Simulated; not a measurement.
**SiC (P6_3mc): Bi_C, q = +1**

How does the lattice of SiC (P6_3mc) respond to Bi_C at charge +1, and which states lie at the filling edge? The model is a cell of 108 host atoms with 1 C taken out and 1 Bi put in.

Program: an electronic-structure code. Level of theory: plane-wave PAW DFT, r2SCAN; relaxation and single points of a defect supercell at fixed charge in a uniform background. Results are calculated unless marked as measured.

**1. The structure**

The cell holds 108 atoms: 54 Si, 53 C and 1 Bi. Its edges and angles: a = 9.236 Å, b = 9.236 Å, c = 15.108 Å, α = 90.0°, β = 90.0°, γ = 120.0°. It derives from SiC (space group P6_3mc). Nearest the centre at fractional (0.556, 0.444, 0.542): Bi59 at 0.00 Å, Si89 at 1.89 Å, Si53 at 1.89 Å, Si101 at 1.89 Å, Si51 at 1.89 Å, C23 at 3.08 Å, C47 at 3.08 Å, C11 at 3.08 Å. The cell carries charge +1.

The host's dielectric constants go in as inputs: (7.09, 7.09, 7.35) for the electrons alone, (10.43, 10.43, 10.95) with the ions, computed on the host (DFPT, PBEsol, on the r2SCAN cell), and a cell off the functional's own equilibrium shifts the ionic part.

The cell's shortest repeat is 9.2 Å.

**2. Relaxing the atoms, r2SCAN**

Random displacements of about 0.05 Å break the site symmetry at the start, so that the relaxation can reach a distorted minimum if there is one. Forces are taken at one point at (¼, ¼, ¼). The cell holds 1 electron fewer than the neutral one, with a uniform background that keeps it neutral on the whole.

The input, qp1.relax/input.yaml:

```yaml
crystal:
  lattice:
    - [3.07866498, 0.0, 0.0]
    - [-1.53933249, 2.66620208, 0.0]
    - [0.0, 0.0, 15.1078644]
  atoms:
    - { symbol: Si, position: [0.33333333, 0.66666667, 0.8329854] }
    - { symbol: Si, position: [0.66666667, 0.33333333, 0.3329854] }
    - { symbol: Si, position: [0.66666667, 0.33333333, 0.66650102] }
    - { symbol: Si, position: [0.33333333, 0.66666667, 0.16650102] }
    - { symbol: Si, position: [0.0, 0.0, 0.49972248] }
    - { symbol: Si, position: [0.0, 0.0, 0.99972248] }
    - { symbol: C, position: [0.0, 0.0, 0.87436694] }
    - { symbol: C, position: [0.0, 0.0, 0.37436694] }
    - { symbol: C, position: [0.33333333, 0.66666667, 0.70799668] }
    - { symbol: C, position: [0.66666667, 0.33333333, 0.20799668] }
    - { symbol: C, position: [0.66666667, 0.33333333, 0.54152848] }
    - { symbol: C, position: [0.33333333, 0.66666667, 0.04152848] }
  supercell: [3, 3, 1]
  defects: [{ substitution: { at: 58, symbol: Bi } }]
total_charge: 1
basis:
  ecutwfc: 500
  xc_grid: 2
hamiltonian:
  xc: r2scan
  pseudopotentials: { kind: paw, paw: { folder: soft_1 } }
kpoints:
  mp_grid: { grid: [1, 1, 1], shift: [0.25, 0.25, 0.25] }
scf:
  occupations: { method: fixed }
  max_iter: 80
output:
  forces: true
  charged_corrections:
    epsilon: [7.09, 7.09, 7.35]
    static_epsilon: [10.43, 10.43, 10.95]
relax:
  f_tol: 0.02
  max_steps: 80
  random_displacement: { amplitude: 0.05, seed: 9025 }
checkpoint:
  write: "../qp1.relax.run"
  compress: false
  write_wavefunctions: true
  write_every: 100000
```

Launch:

```sh
$ dft run input.yaml --threads 8 --pin off --max-ram 15073MiB --backend cpu --events-out ev --progress --plain --runs-dir out
```

Numbers of over 12 decimals in the logs are rounded to 6 here.

Output:

```text
[... repeated set-up lines and file paths are left out, and long positions are rounded to six places ...]
Engine: dft, aarch64-unknown-linux-gnu
Pseudopotentials: kind: paw
Pseudopotential: Si, paw, valence charge 4, recommended cutoff 500 eV (meta_gga), soft_1/Si.paw
Pseudopotential: C, paw, valence charge 4, recommended cutoff 500 eV (meta_gga), soft_1/C.paw
Pseudopotential: Bi, paw, valence charge 15, recommended cutoff 500 eV (meta_gga), soft_1/Bi.paw
Functional definition: r2SCAN
  parameter k0 = 0.174
  parameter k1 = 0.065
  parameter a1 = 4.9479
  exchange = r2scan_x(k0 = k0, k1 = k1, a1 = a1)
  correlation = r2scan_c
Crystal: 108 atoms, lattice volume = 1116.095 Å³
Basis set: ecut = 500 eV, 28399 PW (Γ), exchange–correlation on 144×144×240 points (8 copies of the dense FFT grid, shifted against one another)
Bands: 329, of which v1, the nominal top of the filled ones, is band 221 counted from 1 (220 counted from 0)
Symmetry: 1 space group operations
k-points: 1
Non-local potential: Si, projectors of the file, l = 0: 2, l = 1: 2, l = 2: 1
Non-local potential: C, projectors of the file, l = 0: 2, l = 1: 2, l = 2: 1
Non-local potential: Bi, projectors of the file, l = 0: 2, l = 1: 2, l = 2: 2, l = 3: 1
PAW form: soft (Blöchl's): semilocal exchange-correlation on the pseudo side does not see the compensation charge
PAW frozen core: Si, regenerated for the run's functional (the file was generated under x = pbe(κ = 0.804, μ = 0.219515), c = pbe(β = 0.066725))
PAW frozen core: C, regenerated for the run's functional (the file was generated under x = pbe(κ = 0.804, μ = 0.219515), c = pbe(β = 0.066725))
PAW frozen core: Bi, regenerated for the run's functional (the file was generated under x = pbe(κ = 0.804, μ = 0.219515), c = pbe(β = 0.066725))
PAW one-centre angular grid: Si, 302 points (default); XC on 160 Gauss nodes
PAW one-centre angular grid: C, 302 points (default); XC on 219 of its mesh's 2255 points in the sphere
PAW one-centre angular grid: Bi, 590 points (default); XC on 160 Gauss nodes
Initial density: superposition of atomic densities (chi_scale 0.1, normalization cell, long waves kept (reshape's long-wave potential 0.31 eV rms))
Initial wavefunctions: pseudopotential atomic-orbital guess
Functional: x = r2scan, c = r2scan; τ floored in thin density (d = 2e-4 eV/Å³)
SCF iter   1: F=—  HF=-60334.691258 eV  |F-HF|=—  |Δ(HF+E_count)|=         —  Δρ=1.32e-1  dr2=2.40e2  dr2_τ=2.74e1  ethr=3.10e-3  ⟨swp⟩=6.0  Hψ=1340  notcnv=0  defer=106
preconditioner: auto → Resta (q_TF=auto, 2.338 Å⁻¹)  ε∞=3.9  [insulator: Δε(μ)=3.580 eV  Ē_g=13.682 eV  n_scr=244 (ndim 8)  ℏωp=23.1 eV  f_vac=0.000  ε∞_Penn≈3.9]
SCF iter   2: F=—  HF=-60275.381069 eV  |F-HF|=—  |Δ(HF+E_count)|=    5.93e1  Δρ=4.90e-2  dr2=2.52e1  dr2_τ=2.74e0  ethr=3.10e-3  ⟨swp⟩=4.0  Hψ=680  notcnv=0  defer=106
SCF iter   3: F=—  HF=-60276.945177 eV  |F-HF|=—  |Δ(HF+E_count)|=    1.56e0  Δρ=1.87e-2  dr2=2.61e0  dr2_τ=8.78e-2  ethr=3.10e-3  ⟨swp⟩=3.0  Hψ=432  notcnv=0  defer=106
SCF iter   4: F=—  HF=-60277.423011 eV  |F-HF|=—  |Δ(HF+E_count)|=   4.78e-1  Δρ=1.75e-3  dr2=2.48e-2  dr2_τ=2.94e-3  ethr=5.91e-4  ⟨swp⟩=3.0  Hψ=446  notcnv=0  defer=106
SCF iter   5: F=—  HF=-60277.428111 eV  |F-HF|=—  |Δ(HF+E_count)|=   5.10e-3  Δρ=4.73e-4  dr2=2.64e-3  dr2_τ=2.11e-4  ethr=5.62e-6  ⟨swp⟩=3.0  Hψ=452  notcnv=0  defer=106
SCF iter   6: F=—  HF=-60277.428200 eV  |F-HF|=—  |Δ(HF+E_count)|=   8.93e-5  Δρ=1.40e-4  dr2=3.08e-4  dr2_τ=3.05e-5  ethr=5.97e-7  ⟨swp⟩=2.0  Hψ=552  notcnv=0  defer=106
SCF iter   7: F=-60277.428182 eV  HF=-60277.428181 eV  |F-HF|=7.02e-7  |Δ(HF+E_count)|=   1.90e-5  Δρ=2.94e-5  dr2=8.28e-6  dr2_τ=5.30e-7  ethr=2.26e-9  ⟨swp⟩=4.0  Hψ=1296  notcnv=0
SCF 1 converged in 7 iterations: F = -60277.428182 eV  dr2 = 8.28e-6
  greatest PAW one-centre occupation: 0.987 electrons in one spin orbital (limit 2), on the Bi atom at site 58 (counted from 0), in its partial waves of l = 2
relax step   1: F+E_penalty+E_count = -60277.42818187 eV  Δ(F+E_penalty+E_count) = +0.000e0 eV  max|allowed force component| = 2.938e1 eV/Å  Δτ_max = 0.0000 Å  (7 SCF iters, dr2 threshold 1.00e-5 eV, accepted)
[... the SCF cycles and remarks between the steps are left out from here to the last step ...]
relax step   2: F+E_penalty+E_count = -60291.46668194 eV  Δ(F+E_penalty+E_count) = -1.404e1 eV  max|allowed force component| = 1.157e1 eV/Å  Δτ_max = 0.1949 Å  (5 SCF iters, dr2 threshold 1.00e-4 eV, accepted)
relax step   3: F+E_penalty+E_count = -60298.85826665 eV  Δ(F+E_penalty+E_count) = -7.392e0 eV  max|allowed force component| = 2.721e0 eV/Å  Δτ_max = 0.1999 Å  (6 SCF iters, dr2 threshold 1.00e-4 eV, accepted)
relax step   4: F+E_penalty+E_count = -60299.56769145 eV  Δ(F+E_penalty+E_count) = -7.094e-1 eV  max|allowed force component| = 3.269e-1 eV/Å  Δτ_max = 0.1170 Å  (5 SCF iters, dr2 threshold 1.00e-4 eV, accepted)
relax step   5: F+E_penalty+E_count = -60299.58213952 eV  Δ(F+E_penalty+E_count) = -1.445e-2 eV  max|allowed force component| = 3.734e-2 eV/Å  Δτ_max = 0.0184 Å  (4 SCF iters, dr2 threshold 6.68e-6 eV, accepted)
SCF iter   1: F=—  HF=-60299.583026 eV  |F-HF|=—  |Δ(HF+E_count)|=         —  Δρ=1.95e-4  dr2=3.99e-4  dr2_τ=5.00e-4  ethr=1.30e-6  ⟨swp⟩=5.0  Hψ=624  notcnv=0  defer=106
SCF iter   2: F=—  HF=-60299.583102 eV  |F-HF|=—  |Δ(HF+E_count)|=   7.63e-5  Δρ=1.07e-4  dr2=1.11e-4  dr2_τ=9.24e-7  ethr=9.03e-8  ⟨swp⟩=2.0  Hψ=500  notcnv=0  defer=106
SCF iter   3: F=—  HF=-60299.583085 eV  |F-HF|=—  |Δ(HF+E_count)|=   1.74e-5  Δρ=1.83e-5  dr2=2.65e-6  dr2_τ=2.15e-7  ethr=2.51e-8  ⟨swp⟩=2.0  Hψ=426  notcnv=0  defer=103
SCF iter   4: F=—  HF=-60299.582625 eV  |F-HF|=—  |Δ(HF+E_count)|=   4.59e-4  Δρ=5.02e-6  dr2=1.94e-7  dr2_τ=7.60e-9  ethr=6.00e-10  ⟨swp⟩=2.0  Hψ=447  notcnv=0  defer=103
SCF iter   5: F=-60299.582625 eV  HF=-60299.582625 eV  |F-HF|=1.50e-8  |Δ(HF+E_count)|=   9.67e-8  Δρ=1.25e-6  dr2=2.64e-8  dr2_τ=2.67e-9  ethr=2.26e-11  ⟨swp⟩=4.0  Hψ=937  notcnv=0
SCF 6 converged in 5 iterations: F = -60299.582625 eV  dr2 = 2.64e-8
relax step   6: F+E_penalty+E_count = -60299.58262544 eV  Δ(F+E_penalty+E_count) = -4.859e-4 eV  max|allowed force component| = 1.392e-2 eV/Å  Δτ_max = 0.0025 Å  (5 SCF iters, accepted)
NSCF: frozen V_eff on 1 k-points
the band table was solved once a step of the walk had ended and its energy, with any forces and stress, was formed, with the checks that follow a solve (1757 applications of the Hamiltonian). They found nothing against the state; [...]
iter 1 solved again at ethr=6.00e-12 eV; its pass at ethr=3.10e-3 eV (dr2=2.65e-8 eV) is discarded
SCF iter   1: F=—  HF=-60299.582625 eV  |F-HF|=—  |Δ(HF+E_count)|=         —  Δρ=1.25e-6  dr2=2.65e-8  dr2_τ=2.67e-9  ethr=6.00e-12  ⟨swp⟩=1.0  Hψ=915  notcnv=0
SCF iter   2: F=-60299.582625 eV  HF=-60299.582625 eV  |F-HF|=1.14e-9  |Δ(HF+E_count)|=   2.45e-9  Δρ=4.92e-7  dr2=2.33e-9  dr2_τ=2.46e-10  ethr=5.99e-12  ⟨swp⟩=4.0  Hψ=776  notcnv=0
SCF 7 converged in 2 iterations: F = -60299.582625 eV  dr2 = 2.33e-9
NSCF: frozen V_eff on 1 k-points
the band table was solved once a step of the walk had ended and its energy, with any forces and stress, was formed, with the checks that follow a solve (1063 applications of the Hamiltonian). They found nothing against the state; [...]
SCF converged after 2 iterations
Free energy (F): -60299.582625 eV
Harris-Foulkes:  -60299.582625 eV  (|F-HF|=1.14e-9)
Internal energy: -60299.582625 eV  (E = F + TS)
E sigma→0 (E₀):  -60299.582625 eV
Fermi energy:    10.023103 eV
--- Per-component energies (eV) ---
  E_band       = 1368.385262
  E_kinetic    = 7408.231794
  E_local      = -6482.540275  (includes V_loc(G=0)·N_el)
  E_nonlocal   = 2770.945998
  E_hartree    = 2312.513727
  E_xc         = -5575.693329
  E_vxc        = -6444.544380  (∫ρ·V_xc dr)
  E_paw        = -44067.946299  (= ΣΔE_a)
  E_vpaw       = -810.660472  (= ΣTr[D̂ρ^β])
  E_aug_tail   = 0.000953  (compensation charges beyond the density's cutoff)
  E_vtau       = 301.924181  (kinetic-family band-sum trace: ∫τ·v_τ [+ j·A + Jᵃ·Aᵃ] dr)
  E_ewald      = -16660.530153
  E_core_change = -4.565042  (= ΣΔE_core)
  E_smearing   = -0.000000  (= −TS)
  E_closure    = 0.000000  (closes the sum)
  E_deformation_potential = 18.432702  (in the stress; not in F)
  Σ components = -60299.582625   (vs F -60299.582625, Δ=0.00e0)
--- Forces (eV/Å), atoms counted from 1 ---
  atom   1  Si    -0.00239921     0.00054195    -0.00237773
  atom   2  Si     0.00156327     0.00412131     0.00352484
  [... 8 atoms left out ...]
  atom  11  C      0.00104691    -0.00017480    -0.00201436
  [... 11 atoms left out ...]
  atom  23  C     -0.00284897     0.00174601    -0.00426726
  [... 23 atoms left out ...]
  atom  47  C      0.00499620     0.00594739    -0.00604107
  [... 3 atoms left out ...]
  atom  51  Si     0.00269980     0.00132784     0.00482674
  [... 1 atom left out ...]
  atom  53  Si    -0.00239983    -0.00486974    -0.00920508
  [... 5 atoms left out ...]
  atom  59  Bi    -0.01389087     0.01144788     0.00158636
  [... 11 atoms left out ...]
  atom  71  C      0.00287167     0.00794421    -0.00499965
  [... 17 atoms left out ...]
  atom  89  Si     0.01167973    -0.01087162    -0.00546356
  [... 11 atoms left out ...]
  atom 101  Si     0.00532408    -0.00144722    -0.00499996
  [... 5 atoms left out ...]
  atom 107  C     -0.00172293     0.00174436    -0.00222245
  [... 1 atom left out ...]
  max |Σ_I F_I| component: 2.84e-2 eV/Å
--- Charged-cell corrections in eV (Makov–Payne, q = +1.000 e, ε = [10.430, 10.430, 10.950]) ---
  F (periodic)     = -60299.582625  (uncorrected; the corrections below are reported, never added to it)
  E_corr1          = +0.166523  (monopole, q²α_M/2ε̄L, of the cell on which ε is isotropic)
  F Makov-Payne    = -60299.416103  (F + E_corr1; no measured alignment; for a localised charge, not one spread in a band: unchecked)
  no potential alignment in this run, which stands beside a crystal: run the host's input off dft write-host-input, and read the two finished runs by dft place-levels (neither reads a slab, a wire or a sheet, whose cell leaves a vacuum)
--- Band table (eV) ---
  k-point 0: bands = ["-12.5238", "-12.5145", "-12.5141", "-12.3397", [... 321 left out ...] "18.4423", "18.4584", "18.5090", "18.5414"]
--- Relaxed structure (6 steps of the walk, 6 accepted, 0 SCFs on fresh bases) ---
  F+E_penalty+E_count = -60299.58262544 eV   max|allowed force component| = 1.392e-2 eV/Å
  atoms:
    - { symbol: Si, position: [0.111734, 0.221445, 0.833789] }
    - { symbol: Si, position: [0.219953, 0.108320, 0.329151] }
    [... 8 atoms left out ...]
    - { symbol: C, position: [0.216723, 0.104300, 0.542037] }
    [... 11 atoms left out ...]
    - { symbol: C, position: [0.216218, 0.444951, 0.542051] }
    [... 23 atoms left out ...]
    - { symbol: C, position: [0.554102, 0.103970, 0.541946] }
    [... 3 atoms left out ...]
    - { symbol: Si, position: [0.555973, 0.444037, 0.699636] }
    [... 1 atom left out ...]
    - { symbol: Si, position: [0.284130, 0.308207, 0.488996] }
    [... 5 atoms left out ...]
    - { symbol: Bi, position: [0.555203, 0.444884, 0.545294] }
    [... 11 atoms left out ...]
    - { symbol: C, position: [0.555030, 0.783805, 0.542095] }
    [... 17 atoms left out ...]
    - { symbol: Si, position: [0.690555, 0.309485, 0.488807] }
    [... 11 atoms left out ...]
    - { symbol: Si, position: [0.691846, 0.715978, 0.489009] }
    [... 5 atoms left out ...]
    - { symbol: C, position: [0.895789, 0.783364, 0.542048] }
    [... 1 atom left out ...]
```

Elapsed: 94 s, on 8 threads of Arm Neoverse V2, shared host; peak memory 3.2 GiB.

Relaxation path:

```tsv
step	energy less that of the first step (eV)	largest force component (eV/Å)
1	0.0000	29.3833
2	-14.0385	11.5671
3	-21.4301	2.7205
4	-22.1395	0.3269
5	-22.1540	0.0373
6	-22.1544	0.0139
```

The atoms that moved most (Å, from the sites as typed, ahead of the random displacement, the mean shift of all atoms taken out):

```tsv
atom	dx	dy	dz	length
Si51	0.002	-0.001	0.499	0.499
Si101	0.001	0.397	-0.164	0.429
Si53	-0.342	-0.199	-0.164	0.428
Si89	0.327	-0.189	-0.167	0.413
C45	0.002	-0.065	0.111	0.128
C93	0.057	0.032	0.110	0.128
C57	-0.049	0.028	0.110	0.124
C104	-0.007	0.063	-0.094	0.113
```

The largest force component ends at 0.0139 eV/Å, within the tolerance of 0.02 eV/Å. The energy fell by 22.15 eV, counted from the randomly displaced start.

Neighbours of Bi59 at the end:

```tsv
atom	distance (Å)
Si89	2.328
Si53	2.329
Si101	2.329
Si51	2.332
C71	3.131
C23	3.132
C11	3.136
C107	3.136
C47	3.144
C95	3.144
C57	3.151
C93	3.165
C45	3.166
```

(Continued in part 2 of 2.)

[Logs are printed without paths, hosts, clocks, repeated set-up lines and the standing remarks that a program may print on its own settings, such as how far it seeks lower states.]

[Hosts, paths, dates, database ids (printed as entryN), source tags and the programs' standing remarks are cut or masked in the printed files.]

[A defect's name tells the site on which it was built; relaxed atoms can leave that site.]

[For some hosts the program warned that the k-mesh of the response run may be too coarse for force constants and the static dielectric constant; such warnings are not shown here.]
